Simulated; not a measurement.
System: YbAs (Fm-3m), space group Fm-3m.

```cif
data_structure
_symmetry_space_group_name_H-M 'P 1'
_symmetry_Int_Tables_number 1
_cell_length_a 4.1792
_cell_length_b 4.1792
_cell_length_c 4.1792
_cell_angle_alpha 60.000
_cell_angle_beta 60.000
_cell_angle_gamma 60.000
_cell_volume 51.62
loop_
_atom_site_label
_atom_site_type_symbol
_atom_site_fract_x
_atom_site_fract_y
_atom_site_fract_z
_atom_site_occupancy
Yb1 Yb 0.00000 0.00000 0.00000 1
As2 As 0.50000 0.50000 0.50000 1
```

Computed with an electronic-structure code: DFT PBE+U, scalar-relativistic, plane waves, PAW. Run with cutoff 420 eV, 12×12×12 k-mesh, Methfessel-Paxton occupations, smearing width 0.2 eV, U eff Yb: 6.0 eV, Hubbard terms Yb f U_eff 6 eV. With no gap, or one that is small against the smearing, the frequencies hang on the k mesh and the smearing, most of all near Kohn anomalies. The phonon runs are without spin polarisation, although the cell has an odd electron count. Spin-orbit coupling is left out, which can matter for the heavy elements here.

Patterns of degenerate modes are one choice out of their space.

**Question.** Give the vibrational modes at Γ at this level of theory.

2 atoms give 6 modes, of which three are translations at zero and 3 are optical. In the optical mode the centre of mass rests, so As takes the share M(Yb)/(M(As) + M(Yb)) = 70 % of the kinetic energy. The highest mode in this list at Γ, 154.2 cm⁻¹, has its largest share on As (70 % of the kinetic energy).

The modes at Γ (shares of kinetic energy by element, %):

```tsv
mode	frequency (cm⁻¹)	symmetry	Yb %	As %
1	0.0	acoustic	70	30
2	0.0	acoustic	70	30
3	0.0	acoustic	70	30
4	154.2	T1u	30	70
5	154.2	T1u	30	70
6	154.2	T1u	30	70
```

Displacements in mode 5 (154.2 cm⁻¹), the largest set to 1:
```
Yb1  0.00  0.00 -0.43
As2  0.00  0.00  1.00
```

Cost of the run (DFPT phonons, PBE+U, YbAs, 2 atoms, k-mesh 12×12×12, cutoff 420 eV): 18 s of wall time on 8 threads of Intel Xeon Platinum 8488C (Sapphire Rapids), shared host.

[Logs are printed without paths, hosts, clocks, repeated set-up lines and the standing remarks that a program may print on its own settings, such as how far it seeks lower states.]

[Hosts, paths, dates, database ids (printed as entryN), source tags and the programs' standing remarks are cut or masked in the printed files.]
